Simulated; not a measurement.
System: GdSi2Rh2, space group I4/mmm.

It takes space group I4/mmm (No. 139, tetragonal). The conventional cell has a = 4.054 Å, b = 4.054 Å, c = 10.013 Å, α = 90.00°, β = 90.00°, γ = 90.00°. Nearest to Gd lie 10 Si at 3.12 to 3.77 Å and 8 Rh at 3.22 Å. Nearest to Si lie 4 Rh at 2.39 Å and 1 Si at 2.47 Å and 5 Gd at 3.12 to 3.77 Å. Nearest to Rh lie 4 Si at 2.39 Å and 4 Rh at 2.87 Å and 4 Gd at 3.22 Å. Farther neighbours are not listed.

```cif
data_structure
_symmetry_space_group_name_H-M 'P 1'
_symmetry_Int_Tables_number 1
_cell_length_a 5.7691
_cell_length_b 11.5381
_cell_length_c 5.7691
_cell_angle_alpha 138.857
_cell_angle_beta 138.857
_cell_angle_gamma 59.593
_cell_volume 164.58
loop_
_atom_site_label
_atom_site_type_symbol
_atom_site_fract_x
_atom_site_fract_y
_atom_site_fract_z
_atom_site_occupancy
Gd1 Gd 0.00000 0.00000 0.00000 1
Gd2 Gd 0.00000 0.50000 0.00000 1
Si3 Si 0.62313 0.31157 0.00000 1
Si4 Si 0.62313 0.81157 0.00000 1
Si5 Si 0.37687 0.18843 0.00000 1
Si6 Si 0.37687 0.68843 0.00000 1
Rh7 Rh 0.75000 0.12500 0.50000 1
Rh8 Rh 0.75000 0.62500 0.50000 1
Rh9 Rh 0.25000 0.37500 0.50000 1
Rh10 Rh 0.25000 0.87500 0.50000 1
```

Computed with an electronic-structure code: LDA with U = 6 eV on Gd f; plane-wave spin-polarised DFT, collinear, default PAW files, self-consistent single point. Settings: cutoff 420 eV, 14×7×14 k-mesh, Fermi-Dirac occupations, smearing width 0.05 eV, initial order antiferro q=(0,1/2,0) +-, supercell matrix ([1, 0, 0], [0, 2, 0], [0, 0, 1]), starting moments 7 -7 0 0 0 0 0 0 0 0 μB. Functional: LDA with U = 6 eV on Gd f. The cell is a computed entry of a database, at its computed volume; whether it is the phase that this substance takes at low temperature was not checked, so the results belong to this structure alone. The 4f shell is half filled, so it carries no orbital moment to first order.

**Question.** Predict the site moment.

By Hund's rule a half-filled 4f shell holds seven parallel spins, so Gd carries about 7 μB. Opposed moments of equal size cancel, so the cell has no net moment. Symmetry leaves 3 kinds of site among the 10 atoms, and equivalent atoms carry values of equal size. Of the site moment by atom, the largest in size is 7.08 μB, on Gd1.

Site moment by atom:

```csv
atom,site moment (μB)
Gd1,7.08
Gd2,-7.08
Si3,0.00
Si4,0.00
Si5,0.00
Si6,0.00
Rh7,-0.01
Rh8,0.01
Rh9,0.01
Rh10,-0.01
```

Cost of the run (SCF, LDA+U, spin-polarised, GdSi2Rh2, 10 atoms, k-mesh 14×7×14, cutoff 420 eV): 5.5 min of wall time on 4 threads of Arm Neoverse N1, shared host.

[Logs and program files are shortened in this print: banners, set-up blocks, solver, clock and traceback lines can be left out without a mark of their own.]

[Logs are printed without paths, hosts, clocks, repeated set-up lines and the standing remarks that a program may print on its own settings, such as how far it seeks lower states.]

[Hosts, paths, dates, database ids (printed as entryN), source tags and the programs' standing remarks are cut or masked in the printed files.]

[Where a cell is said to come from a database of computed structures, the database is the Materials Project.]
